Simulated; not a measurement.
# Ge_Al in AlN (F-43m), charge +1, part 2 of 2

Wanted: the geometry of Ge_Al at charge +1 in AlN (F-43m), and the states that it brings. We take a cell of 54 host atoms with 1 Al taken out and 1 Ge put in.

Plane-wave PAW DFT, r2SCAN; relaxation and single points of a defect supercell at fixed charge in a uniform background.

So far: The structure; Relaxing the atoms, r2SCAN.

## (3) Single point

Level of this step: plane-wave PAW DFT, r2SCAN; single point of a charged defect supercell on the structure relaxed with r2SCAN; PAW set soft_1.

Defect states can disperse in a cell of this size, so the energy is taken again at a 2×2×2 shifted mesh, on the relaxed structure. This run also reports how far each state near the gap is spread.

The sampling is now a 2×2×2 shifted mesh.

File qp1.point/input.yaml:

```yaml
crystal:
  checkpoint: "../qp1.relax.run"
  host: checkpoint
total_charge: 1
basis:
  ecutwfc: 500
  xc_grid: 2
hamiltonian:
  xc: r2scan
  pseudopotentials: { kind: paw, paw: { folder: soft_1 } }
kpoints:
  mp_grid: { grid: [2, 2, 2], shift: [0.5, 0.5, 0.5] }
scf:
  occupations: { method: fermi_dirac, width: 0.01 }
  max_iter: 100
output:
  forces: true
  eigenvalues: true
  charged_corrections:
    epsilon: 4.64
    static_epsilon: 8.51
    defect_position: [0.333333, 0.666667, 0.666667]
  eigenstates: { localisation: true }
  populations: true
  band_densities: [{ bands: [v1, v1] }, { bands: [c1, c1] }]
  write_density: true
  write_potential: true
  volumetric_format: npy
checkpoint:
  read: "../qp1.relax.run"
  write: "../qp1.point.run"
  compress: false
  write_wavefunctions: false
  write_every: 100000
```

On the command line:

```sh
> dft run input.yaml --threads 4 --pin off --max-ram 7536MiB --backend cpu --events-out ev --progress --plain --runs-dir out
```

Numbers of over 12 decimals in the logs are rounded to 6 here.

The log of the run:

```text
[...]
crystal.checkpoint: the structure is that of <dir>, a `relax` run, at its step 5: its result, under r2scan at a charge of 1 e; 54 atoms read, 0 with a starting moment; crystal.structure_sha256 for this input is
[...]
Crystal: 54 atoms, lattice volume = 563.102 Å³
Basis set: ecut = 500 eV, 14331 PW (Γ), exchange–correlation on 144×144×144 points (8 copies of the dense FFT grid, shifted against one another)
Bands: 167, of which v1, the nominal top of the filled ones, is band 113 counted from 1 (112 counted from 0)
Symmetry: 1 space group operations
[...]
k-points: 4 of 8 (time reversal used)
[...]
Stability of the state it starts from, as read at its close in the unpolarized treatment: not read negative (Ritz values of 1 − χ₀K, real part plus size of imaginary part, from 0.93 to 1.5, by its mixing steps under no symmetry)
[...]
SCF iter   7: F=-28836.822574 eV  HF=-28836.822574 eV  |F-HF|=5.84e-9  |Δ(HF+E_count)|=   3.11e-8  Δρ=2.00e-6  dr2=1.71e-8  dr2_τ=2.83e-9  ethr=4.42e-11  ⟨swp⟩=16.2  Hψ=4419  notcnv=0
SCF 1 converged in 7 iterations: F = -28836.822574 eV  dr2 = 1.71e-8
[...]
SCF converged after 7 iterations
Free energy (F): -28836.822574 eV
[...]
Internal energy: -28836.822574 eV  (E = F + TS)
E sigma→0 (E₀):  -28836.822574 eV
Fermi energy:    8.997881 eV
[...]
--- Forces (eV/Å), atoms counted from 1 ---
  atom   1  Al     0.03070717     0.04520589     0.03434339
  atom   2  N     -0.04019101    -0.04203220    -0.04312942
  [... 2 atoms left out ...]
  atom   5  Al     0.03389298     0.05277038     0.05177806
  [... 7 atoms left out ...]
  atom  13  Al     0.03336616     0.05750604     0.05666596
  [... 3 atoms left out ...]
  atom  17  Al     0.03854545     0.03826399     0.03313751
  atom  18  N      0.03952966    -0.06337279    -0.06509695
  [... 6 atoms left out ...]
  atom  25  Al     0.05426723     0.02933601     0.05911391
  [... 3 atoms left out ...]
  atom  29  Al     0.03339796     0.03957775     0.03387141
  atom  30  N     -0.06617252     0.04281999    -0.06771162
  [... 3 atoms left out ...]
  atom  34  N     -0.06786304    -0.06715344     0.04123209
  atom  35  Ge     0.01803885     0.01840238     0.02225080
  atom  36  N     -0.01430699    -0.01682824    -0.01503933
  [... 18 atoms left out ...]
  max |Σ_I F_I| component: 1.26e-2 eV/Å
--- Charged-cell corrections in eV (Makov–Payne, q = +1.000 e, ε = 4.640 of the electrons, 8.510 with the ions) ---
[...]
E_corr1          = +0.542727  (monopole, q²α_M/2εL)
  F Makov-Payne    = n/a  (the rows are of the electrons' constant alone; dft place-levels tells what screens the charge)
[...]
--- Band table (eV) ---
[...]
[... further k-points left out ...]
--- Löwdin populations: 54 sites ---
  site symbol       q [e]
     0     Al      1.8780
     1      N      6.0405
  [... 2 atoms left out ...]
     4     Al      1.8768
  [... 7 atoms left out ...]
    12     Al      1.8768
  [... 3 atoms left out ...]
    16     Al      1.8768
    17      N      5.9313
  [... 6 atoms left out ...]
    24     Al      1.8768
  [... 3 atoms left out ...]
    28     Al      1.8769
    29      N      5.9313
  [... 3 atoms left out ...]
    33      N      5.9313
    34     Ge     12.8316
    35      N      5.9315
  [... 18 atoms left out ...]
  spilling = 0.007490 (of n_electrons = 226.000000)
--- Band densities, each state counted as filled ---
  window                                       electrons  max residual (eV)  cut levels
  bands: [v1, v1]                               2.000000             2.7e-9           1
  bands: [c1, c1]                               2.000000             2.2e-4           0
```

Elapsed: 48 s, on 4 threads of Arm Neoverse V1, shared host; peak memory 2.6 GiB; 3.1 min of CPU time.

In the SCF lines HF is the Harris–Foulkes energy and dr2 the Hartree energy of the density residual, in eV; the loop may stop once dr2 is under the threshold and the program's other checks hold. Hψ counts applications of the Hamiltonian.

Under r2SCAN at a 2×2×2 shifted mesh the largest force component on this structure is 0.07 eV/Å.

States next to the filling edge at the first k-point, on the run's own zero (eigenstates.tsv). The participation number counts the atoms that a state is spread over, of 54; bands count from 0.

```
spin  band  energy (eV)  occupation  participation  largest share on  share
both   107        6.490        2.00           27.8               N10   0.09
both   108        6.501        2.00           29.0               N22   0.05
both   109        6.589        2.00           33.3               N38   0.05
both   110        6.590        2.00           33.2               N38   0.05
both   111        6.824        2.00           30.0               N40   0.06
both   112        6.824        2.00           30.0               N44   0.06
both   113       11.843        0.00           34.0              Ge35   0.09
both   114       11.939        0.00           49.3              Ge35   0.04
both   115       11.940        0.00           49.3              Ge35   0.04
both   116       11.968        0.00           48.3              Ge35   0.04
both   117       12.660        0.00           48.0              Ge35   0.05
```

Under r2SCAN at the first k-point of a 2×2×2 shifted mesh, the highest filled state is spread over 30 of 54 atoms, and the lowest empty one, 5.02 eV above it, is spread over 34 of 54 atoms.

Valence electrons by atom (Löwdin), nearest atoms first, with the excess over far atoms of the same element, which can also hold differences between inequivalent host sites (the log counts sites from 0):

| atom | distance from the centre (Å) | electrons | excess |
| --- | --- | --- | --- |
| Ge35 | 0.01 | 12.832 | - |
| N18 | 1.87 | 5.931 | -0.108 |
| N30 | 1.87 | 5.931 | -0.109 |
| N34 | 1.88 | 5.931 | -0.109 |
| N36 | 1.89 | 5.931 | -0.108 |
| Al13 | 3.11 | 1.877 | -0.002 |
| Al17 | 3.11 | 1.877 | -0.002 |
| Al5 | 3.11 | 1.877 | -0.002 |

Smooth density of the highest filled band in the ac plane at fractional y = 0.667, through the centre, with atoms of Al and Ge within 0.45 Å of it.

Ten steps, logarithmic in the rise over the least value, from '0' (0.01 × 1e-2 Å⁻³) to '9' (2.46 × 1e-2 Å⁻³), each cell a mean:
```
00123432000123431111123320
33211111233111112444311101
45531001355421013577631002
46764101356653113578864102
36776310246775312479986311
13676420024776521247887521
01355422211466531013677530
00123322441145431001355530
11111110342012221111123320
44421000121100002444311112
67653100234321013567631014
68876310245653113578864213
57998531136775312479986422
35899752014787521247998631
12578763001466531014788641
00246653000234431002466540
11123432001112210001234321
44321111233210002333211112
67653101456542002466531013
68875311467764212467753113
58998531357987521368985312
35899752135898741246987521
02578763002688752013677630
00256653001356652001355530
```
Columns run along a (9.3 Å), rows up along c (9.3 Å). Atoms in or near the plane, at fractional coordinates: Al at (0.00, 0.00), Al at (0.00, 0.33), Al at (0.00, 0.66), Al at (0.33, 0.00), Al at (0.33, 0.33), Ge at (0.33, 0.67), Al at (0.67, 0.00), Al at (0.67, 0.33), Al at (0.67, 0.66).

Smooth density of the lowest empty band in the ac plane at fractional y = 0.667, through the centre, with atoms of Al and Ge within 0.45 Å of it.

Ten even steps from '_' (-0.83 × 1e-2 Å⁻³) to '@' (2.46 × 1e-2 Å⁻³), each cell a mean:
```
::::--========--::::----========--::::----========--
--::--==========--::----==========--::----====++++==
--::::--==++++==----::--==========----::--====++++==
----------==++++==--------========----::::--========
----====----++++==----------======------::----======
----==++==--==++++----==--------------::----::------
::::--------==++====--------::::::::::::------::::::
::::------==**++__..==----------::::::::----------::
::::--====**%%@@==..++++++======--::::--========----
--::--==++**%%@@@@**++++++++++====--::--==========--
--::--==++****##**++----==++++====----::--==========
----::----++++++==--------========----::----========
------------======--==++==----====------------======
--::----::----==------====----------------::--------
::::::----::::::::::::------::::::::::::----::::::::
::::----------::::::::----------::::::::--------::::
::::----======--::::----========--::::----======----
--::--==========--::::--====++++==--::----========--
--::----==========--::--====++++====--::--==========
----::----========----::----======----::----========
------------======------------====------------======
--------::----------::--::::----------::------------
::::::--::::::::::::::::--::::::::::::::::--::::::::
::::----------::::::::----------::::::------------::
```
Columns run along a (9.3 Å), rows up along c (9.3 Å). Atoms in or near the plane, at fractional coordinates: Al at (0.00, 0.00), Al at (0.00, 0.33), Al at (0.00, 0.66), Al at (0.33, 0.00), Al at (0.33, 0.33), Ge at (0.33, 0.67), Al at (0.67, 0.00), Al at (0.67, 0.33), Al at (0.67, 0.66).

Electrostatic potential energy in the ac plane at fractional y = 0.667, through the centre, with atoms of Al and Ge within 0.45 Å of it. With pseudopotentials it is smooth inside the atoms' cores, unlike the true potential.

Ten even steps from '_' (-9 eV) to '@' (16 eV), each cell a mean:
```
%%++..==####==..++%%--..++##**--::##%%::::**##++::--
....__==**##**==........++####**--..::..::**####++::
==----++**####**++==--==**######**++----++**######**
##**++**####****##**++++**##########**++**##########
**++::::****====++**==..==****++++****--::++****++++
--++::__--==..____::==....++==....::====..--++--....
--::========________..====++==..====::--++++++::::++
@@--::++**++__________::****++..**@@##::==##**--::%%
%%++..==****--__________++##**--::##%%::::**##++..==
::::..==**##**--________==**##**--..::..::++####++::
==----++**####**++--::--++**####**++----==**######**
##**++**##########**====**##########**++++##########
**++::--****++++++**--..--****++++****--::++**++++++
--++--..==++::....--==....++==....::====..--++--....
--::==++++++..--==::--++++++==..====::--++++++::::++
@@==::**##**..==@@%%::--**##++..**@@##..==##**--::%%
%%**..==####==::**@@--..++##**--::##%%::::**##++::==
::::..--**##**--..::....++####**--..::..::**####++::
==----++**####**++--::==**######**++----==**######**
##**++**##########**++++**##########**++**##########
**++::--****++==++**==::==****++++****--::++**++==++
::==--..==++::__..--==::::++==....::====..--++--....
==::==++++++..--**::::++++++--..====::--++++++::::**
@@==::**##**::==@@%%::--**##++..##@@##..++##**--::%%
```
Columns run along a (9.3 Å; values clipped at the 3rd and 97th percentile), rows up along c (9.3 Å). Atoms in or near the plane, at fractional coordinates: Al at (0.00, 0.00), Al at (0.00, 0.33), Al at (0.00, 0.66), Al at (0.33, 0.00), Al at (0.33, 0.33), Ge at (0.33, 0.67), Al at (0.67, 0.00), Al at (0.67, 0.33), Al at (0.67, 0.66).

From the caveats of place-levels on the r2SCAN run of this state at a 2×2×2 shifted mesh, each cut to its opening words:

- charge +1: how wide its charge is, is not read beside other atoms or cores, and a band state would take no correction
- charge +1: its alignment with the host at atomic sites is doubtful: the mean over the far sites moves by -0.1067 eV from their farther parts to their nearer, more than [...]

## (4) What came out

```yaml
charge: +1
total_moment: none, the run has no spin polarisation
energy_gained_in_the_first_finished_relaxation_of_this_state_as_set_up: 1.63 eV, from the randomly displaced start
largest_displacement_from_the_ideal_sites: 0.03 Å
neighbours_of_ge35: N 1.87, N 1.87, N 1.87, N 1.88, Al 3.11, Al 3.11, Al 3.11, Al 3.11, Al 3.11, Al 3.11, Al 3.11, Al 3.11, Al 3.11, Al 3.11 Å
move_of_ge35_off_its_site: 0.00 Å
highest_filled_state_at_the_first_k_point: spread over 30 of 54 atoms
lowest_empty_state_at_the_first_k_point: 5.02 eV above it, spread over 34 of 54 atoms
```

In words: At charge +1 the cell relaxes by 1.63 eV from its start (a figure that depends in part on that start) in its first finished relaxation; after the last one (r2SCAN) atoms stand up to 0.03 Å from the ideal sites; at the first k-point the highest filled state is spread over 30 of 54 atoms and the lowest empty one lies 5.02 eV above it. place-levels (r2SCAN) holds charge +1 at 0 μB, and puts (+1/0) at 4.24 eV above the valence top, with a gap of 3.92 eV. The energy fell by 1.626 eV from the randomly displaced start; against the sites as typed, Al17 ends farthest off, by 0.03 Å, once the mean shift is taken out. Against a neutral run at the same places, place-levels reads the difference in charge as wide (2.75 Å where it is widest against the cell, wide from 1.31 Å); the carrier so read can be that of either run. Keep in mind: r2SCAN makes the gap too small and tends to spread out bound carriers.

[Logs are printed without paths, hosts, clocks, repeated set-up lines and the standing remarks that a program may print on its own settings, such as how far it seeks lower states.]

[Hosts, paths, dates, database ids (printed as entryN), source tags and the programs' standing remarks are cut or masked in the printed files.]

[A defect's name tells the site on which it was built; relaxed atoms can leave that site.]

[For some hosts the program warned that the k-mesh of the response run may be too coarse for force constants and the static dielectric constant; such warnings are not shown here.]
